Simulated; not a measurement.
# H_i (bond centre, by Cl) in KCl (Fm-3m), charge −1, part 2 of 2

Wanted: the geometry of H_i (bond centre, by Cl) at charge −1 in KCl (Fm-3m), and the states that it brings. We take a cell of 54 host atoms with 1 H put in.

Plane-wave PAW DFT, PBEsol; relaxation and single points of a defect supercell at fixed charge in a uniform background.

So far: The structure; Relaxation, PBEsol.

### Step 3. Single point

Level of this step: plane-wave PAW DFT, PBEsol; single point of a charged defect supercell on the structure relaxed with PBEsol.

Defect states can disperse in a cell of this size, so the energy is taken again at a 2×2×2 shifted mesh, on the relaxed structure. This run also reports how far each state near the gap is spread.

The sampling is now a 2×2×2 shifted mesh.

File qm1.point/input.yaml:

```yaml
crystal:
  checkpoint: "../qm1.relax.run"
  host: checkpoint
total_charge: -1
basis:
  ecutwfc: 420
  xc_grid: 2
hamiltonian:
  xc: pbesol
kpoints:
  mp_grid: { grid: [2, 2, 2], shift: [0.5, 0.5, 0.5] }
scf:
  occupations: { method: fermi_dirac, width: 0.01 }
  max_iter: 60
output:
  forces: true
  eigenvalues: true
  charged_corrections:
    epsilon: 2.38
    static_epsilon: 5.25
    defect_position: [0.431039, 0.568961, 0.568961]
  eigenstates: { localisation: true }
  populations: true
  band_densities: [{ bands: [v1, v1] }, { bands: [c1, c1] }]
  write_density: true
  write_potential: true
  volumetric_format: npy
checkpoint:
  read: "../qm1.relax.run"
  write: "../qm1.point.run"
  compress: false
  write_wavefunctions: false
  write_every: 100000
```

Launch:

```bash
$ dft run input.yaml --threads 4 --pin off --max-ram 14131MiB --backend cpu --events-out ev --progress --plain --runs-dir out
```

Numbers of over 12 decimals in the logs are rounded to 6 here.

The program printed:

```text
[...]
crystal.checkpoint: the structure is that of <dir>, a `relax` run, at its step 16: its result, under pbesol at a charge of -1 e; 55 atoms read, 0 with a starting moment; crystal.structure_sha256 for this input is
[...]
Crystal: 55 atoms, lattice volume = 1642.389 Å³
Basis set: ecut = 420 eV, 32143 PW (Γ), exchange–correlation on 180×180×180 points (8 copies of the dense FFT grid, shifted against one another)
Bands: 272, of which v1, the nominal top of the filled ones, is band 217 counted from 1 (216 counted from 0)
Symmetry: 1 space group operations
[...]
k-points: 4 of 8 (time reversal used)
[...]
Stability of the state it starts from, as read at its close in the unpolarized treatment: not read negative (Ritz values of 1 − χ₀K, real part plus size of imaginary part, from 1.0 to 1.9, by its mixing steps under no symmetry)
[...]
iter 1 solved again at ethr=9.32e-8 eV; its pass at ethr=3.10e-3 eV (dr2=4.04e-4 eV) is discarded
[...]
SCF iter   5: F=-69689.437532 eV  HF=-69689.437532 eV  |F-HF|=1.27e-8  |Δ(HF+E_count)|=   1.50e-7  Δρ=6.76e-7  dr2=9.02e-9  ethr=2.30e-11  ⟨swp⟩=16.5  Hψ=7813  notcnv=0
SCF 1 converged in 5 iterations: F = -69689.437532 eV  dr2 = 9.02e-9
[...]
SCF converged after 5 iterations
Free energy (F): -69689.437532 eV
[...]
Internal energy: -69689.437532 eV  (E = F + TS)
E sigma→0 (E₀):  -69689.437532 eV
Fermi energy:    5.214670 eV
[...]
--- Forces (eV/Å), atoms counted from 1 ---
  atom   1  K     -0.00007597    -0.00044096    -0.00024468
  atom   2  Cl    -0.00077858    -0.00069808    -0.00085410
  [... 9 atoms left out ...]
  atom  12  Cl    -0.00060343    -0.00056569    -0.00084277
  [... 3 atoms left out ...]
  atom  16  Cl    -0.00052112    -0.00103792    -0.00059706
  [... 11 atoms left out ...]
  atom  28  Cl     0.00332724    -0.00142964    -0.00087842
  atom  29  K      0.00060253    -0.00013985    -0.00054204
  [... 3 atoms left out ...]
  atom  33  K      0.00058929    -0.00088380    -0.00001855
  atom  34  Cl     0.00344516    -0.00205355     0.00414627
  atom  35  K     -0.00554172     0.00306781     0.00302990
  [... 11 atoms left out ...]
  atom  47  K      0.00101200     0.00118915     0.00209382
  [... 3 atoms left out ...]
  atom  51  K      0.00141845     0.00239556     0.00039184
  [... 3 atoms left out ...]
  atom  55  H     -0.00187437     0.00332249     0.00305494
  max |Σ_I F_I| component: 7.31e-6 eV/Å
--- Charged-cell corrections in eV (Makov–Payne, q = -1.000 e, ε = 2.380 of the electrons, 5.250 with the ions) ---
[...]
E_corr1          = +0.740558  (monopole, q²α_M/2εL)
  F Makov-Payne    = n/a  (the rows are of the electrons' constant alone; dft place-levels tells what screens the charge)
[...]
--- Band table (eV) ---
[...]
[... further k-points left out ...]
--- Löwdin populations: 55 sites ---
  site symbol       q [e]
     0      K      8.2454
     1     Cl      7.7030
  [... 9 atoms left out ...]
    11     Cl      7.7023
  [... 3 atoms left out ...]
    15     Cl      7.7023
  [... 11 atoms left out ...]
    27     Cl      7.7041
    28      K      8.2446
  [... 3 atoms left out ...]
    32      K      8.2446
    33     Cl      7.7041
    34      K      8.2600
  [... 11 atoms left out ...]
    46      K      8.2599
  [... 3 atoms left out ...]
    50      K      8.2599
  [... 3 atoms left out ...]
    54      H      1.6500
  spilling = 0.003962 (of n_electrons = 434.000000)
--- Band densities, each state counted as filled ---
  window                                       electrons  max residual (eV)  cut levels
  bands: [v1, v1]                               2.000000             3.3e-9           0
  bands: [c1, c1]                               2.000000             2.2e-4           0
```

It took 2.1 min on 4 threads of Arm Neoverse V2, shared host; peak memory 7.2 GiB.

The column dr2 measures how far the density is from self-consistency, as an energy; F and HF (Harris–Foulkes) agree once it is small.

Under PBEsol at a 2×2×2 shifted mesh the largest force component on this structure is 0.01 eV/Å.

States next to the filling edge at the first k-point, on the run's own zero (eigenstates.tsv). The participation number counts the atoms that a state is spread over, of 55; bands count from 0.

| spin | band | energy (eV) | occupation | participation | largest share on | share |
| --- | --- | --- | --- | --- | --- | --- |
| both | 211 | 0.929 | 2.00 | 6.6 | Cl28 | 0.32 |
| both | 212 | 0.930 | 2.00 | 6.7 | Cl28 | 0.31 |
| both | 213 | 1.004 | 2.00 | 3.5 | Cl28 | 0.51 |
| both | 214 | 1.045 | 2.00 | 5.3 | Cl46 | 0.37 |
| both | 215 | 1.047 | 2.00 | 5.1 | Cl34 | 0.32 |
| both | 216 | 4.149 | 2.00 | 1.8 | H55 | 0.73 |
| both | 217 | 6.258 | 0.00 | 53.4 | K19 | 0.02 |
| both | 218 | 7.318 | 0.00 | 52.4 | K5 | 0.02 |
| both | 219 | 7.569 | 0.00 | 50.9 | K19 | 0.03 |
| both | 220 | 7.569 | 0.00 | 50.9 | K7 | 0.03 |
| both | 221 | 7.598 | 0.00 | 49.3 | K1 | 0.03 |

Under PBEsol at the first k-point of a 2×2×2 shifted mesh, the highest filled state is spread over 2 of 55 atoms, and the lowest empty one, 2.11 eV above it, is spread over 53 of 55 atoms.

Löwdin populations of the atoms near the centre, and their excess over far atoms of the same element, which can also hold differences between inequivalent host sites (the log counts sites from 0):

| atom | distance from the centre (Å) | electrons | excess |
| --- | --- | --- | --- |
| Cl28 | 1.56 | 7.704 | 0.002 |
| K35 | 1.69 | 8.260 | 0.015 |
| H55 | 2.17 | 1.650 | - |
| K51 | 3.17 | 8.260 | 0.015 |
| K47 | 3.17 | 8.260 | 0.015 |
| K33 | 3.44 | 8.245 | 0.000 |
| K29 | 3.45 | 8.245 | 0.000 |
| Cl16 | 3.64 | 7.702 | 0.000 |

Smooth density of the highest filled band in the ac plane at fractional y = 0.569, through the centre, with atoms of H within 0.45 Å of it.

Values in units of 1e-1 Å⁻³, 13 rows by 16 columns, each cell a mean:
```
0.0 0.0 0.0 0.0 0.0 0.0 0.0 0.0 0.0 0.0 0.0 0.0 0.0 0.0 0.0 0.0
0.0 0.0 0.0 0.0 0.0 0.0 0.0 0.0 0.0 0.0 0.0 0.0 0.0 0.0 0.0 0.0
0.0 0.0 0.0 0.0 0.0 0.0 0.0 0.0 0.0 0.0 0.0 0.0 0.0 0.0 0.0 0.0
0.0 0.0 0.0 0.0 0.0 0.0 0.0 0.1 0.2 0.1 0.0 0.0 0.0 0.0 0.0 0.0
0.0 0.0 0.0 0.0 0.0 0.0 0.0 0.3 1.6 2.3 0.4 0.0 0.0 0.0 0.0 0.0
0.0 0.0 0.0 0.0 0.0 0.0 0.0 0.1 1.4 6.3 1.9 0.2 0.0 0.0 0.0 0.0
0.0 0.0 0.0 0.0 0.0 0.0 0.0 0.0 0.1 0.6 0.7 0.2 0.0 0.0 0.0 0.0
0.0 0.0 0.0 0.0 0.0 0.0 0.0 0.0 0.0 0.0 0.0 0.0 0.0 0.0 0.0 0.0
0.0 0.0 0.0 0.0 0.0 0.0 0.0 0.0 0.0 0.0 0.0 0.0 0.0 0.0 0.0 0.0
0.0 0.0 0.0 0.0 0.0 0.0 0.0 0.0 0.0 0.0 0.0 0.0 0.0 0.0 0.0 0.0
0.0 0.0 0.0 0.0 0.0 0.0 0.0 0.0 0.0 0.0 0.0 0.0 0.0 0.0 0.0 0.0
0.0 0.0 0.0 0.0 0.0 0.0 0.0 0.0 0.0 0.0 0.0 0.0 0.0 0.0 0.0 0.0
0.0 0.0 0.0 0.0 0.0 0.0 0.0 0.0 0.0 0.0 0.0 0.0 0.0 0.0 0.0 0.0
```
Columns run along a (13.2 Å), rows up along c (13.2 Å). Atoms in or near the plane, at fractional coordinates: H at (0.58, 0.58).

Smooth density of the lowest empty band in the ac plane at fractional y = 0.569, through the centre, with atoms of H within 0.45 Å of it.

Ten steps, logarithmic in the rise over the least value, from '0' (0.04 × 1e-3 Å⁻³) to '9' (9.31 × 1e-3 Å⁻³), each cell a mean:
```
6555566665554322345555665555566666666
6554556666654322234556665554456677776
6532234566655422223455665542234566776
6423552355665432332345555532454246666
6533565235555542222134555543356524566
5553244224555443210113445544334423455
4455443334444432211111123344443334455
4445555555554432113343201234555555555
5555566665555442124577641024455556665
5544455666555543113589974112445556665
5422234555555432101358875311234455555
4313553345554332200024554311112234555
4422565324444322331000122211113322344
3443244323433221233222211122222332233
2344444444443212222334443234444332222
3234566666554322334445554444555544443
4444566666665543444555555544555655555
5444566777766544344555655544455666665
5422245667766543223455665543234556666
5423543466666543453245666542344245666
6533565345666542466424556543366524566
5553244324555543234323455554334423455
4455443233443334332224454445544334555
5445555555443223444445555445566656665
```
Columns run along a (13.2 Å), rows up along c (13.2 Å). Atoms in or near the plane, at fractional coordinates: H at (0.58, 0.58).

Electrostatic potential energy in the ac plane at fractional y = 0.569, through the centre, with atoms of H within 0.45 Å of it. With pseudopotentials it is smooth inside the atoms' cores, unlike the true potential.

Values in eV, 13 rows by 16 columns, each cell a mean:
```
 4.9  4.5  6.3  7.3  7.3  6.1  4.8  6.1  7.3  7.3  6.2  4.4  5.1  6.6  7.1  6.6
 7.0  3.7  4.0  7.3  7.4  7.5  4.7  1.7  6.9  7.4  7.4  6.6  2.7  5.4  7.2  7.0
 5.8  2.6 -4.0  4.1  6.5  5.8  6.1  2.1  5.2  6.6  5.8  6.4 -0.4 -2.6  5.8  5.6
 0.8  4.3  5.4  6.2  5.9  1.4  1.5  6.7  7.9  6.3  1.0  2.0  5.9  5.4  6.3  3.9
 3.0  3.4  6.2  7.4  7.0  4.2  0.9  5.4  7.6  6.2  4.7  1.0  4.7  7.1  7.3  6.0
 6.9  5.2  6.1  7.3  7.4  7.4  6.5  7.1  7.4 -0.1  7.5  7.3  6.5  7.2  7.5  7.3
 6.8  1.2 -3.2  5.2  6.8  6.9  4.8  1.4  7.0  7.6  7.1  7.7  5.2  0.9  6.3  6.8
 3.1  5.0  2.1  4.5  5.3  3.1  4.7  2.7  5.3  5.9  0.9  1.9  6.0  3.1  4.6  4.7
 1.8  3.1  6.3  7.1  6.1  2.5  2.3  6.0  7.5  7.0  3.8  1.0  4.7  7.2  7.4  5.7
 6.4  5.5  6.4  7.0  6.9  6.5  5.6  6.2  7.3  7.4  7.1  6.4  6.2  7.2  7.4  7.3
 7.0  1.9  0.2  6.4  6.8  6.9  4.6 -1.0  4.9  7.1  7.0  6.5  0.0  2.8  7.1  6.9
 4.4  4.2 -1.7  3.5  5.5  4.1  5.2 -0.1  0.6  5.8  4.2  5.0  2.3 -1.3  5.4  4.7
 0.0  3.3  6.4  7.0  5.9  1.7  2.3  6.1  6.9  6.4  2.6  0.4  4.8  6.6  6.8  4.3
```
Columns run along a (13.2 Å; values clipped at the 3rd and 97th percentile), rows up along c (13.2 Å). Atoms in or near the plane, at fractional coordinates: H at (0.58, 0.58).

From the caveats of place-levels on the PBEsol run of this state at a 2×2×2 shifted mesh, each cut to its opening words:

- charge −1: its displacements don't fall off away from the defect: farther atoms stand 0.021 Å off the host's places

### Step 4. Results

| Quantity | Value |
| --- | --- |
| charge | −1 |
| total moment | none, the run has no spin polarisation |
| energy gained in the first finished relaxation of this state as set up | 4.72 eV, from the start as set up |
| largest displacement from the places given at the start | 2.17 Å |
| neighbours of H55 | K 2.45, K 2.46, K 2.46, K 2.46, Cl 3.06, Cl 3.06, Cl 3.07, Cl 3.07 Å |
| correction by place-levels, image charge and alignment (PBEsol) | 0.30 eV |
| highest filled state at the first k-point | spread over 2 of 55 atoms |
| lowest empty state at the first k-point | 2.11 eV above it, spread over 53 of 55 atoms |

**Reading.** At charge −1 the cell relaxes by 4.72 eV from its start (a figure that depends in part on that start) in its first finished relaxation; after the last one (PBEsol) atoms stand up to 2.17 Å from the places given at the start; at the first k-point the highest filled state is spread over 2 of 55 atoms and the lowest empty one lies 2.11 eV above it. place-levels (PBEsol) holds charge −1 at 0 μB, and puts (0/−1) at 3.27 eV (no change of the lowest state) above the valence top, with a gap of 5.10 eV. The energy fell by 4.724 eV from the randomly displaced start; against the sites as typed, H55 ends farthest off, by 2.17 Å, once the mean shift is taken out. H55 ends 2.17 Å from where it was put, so the defect's name tells the start alone. Against a neutral run at the same places, place-levels reads the difference in charge as narrow (0.90 Å where it is widest against the cell, wide from 1.87 Å); the carrier so read can be that of either run. Limits: PBEsol makes the gap too small and tends to spread out bound carriers.

[Logs are printed without paths, hosts, clocks, repeated set-up lines and the standing remarks that a program may print on its own settings, such as how far it seeks lower states.]

[Hosts, paths, dates, database ids (printed as entryN), source tags and the programs' standing remarks are cut or masked in the printed files.]

[A defect's name tells the site on which it was built; relaxed atoms can leave that site.]

[For some hosts the program warned that the k-mesh of the response run may be too coarse for force constants and the static dielectric constant; such warnings are not shown here.]
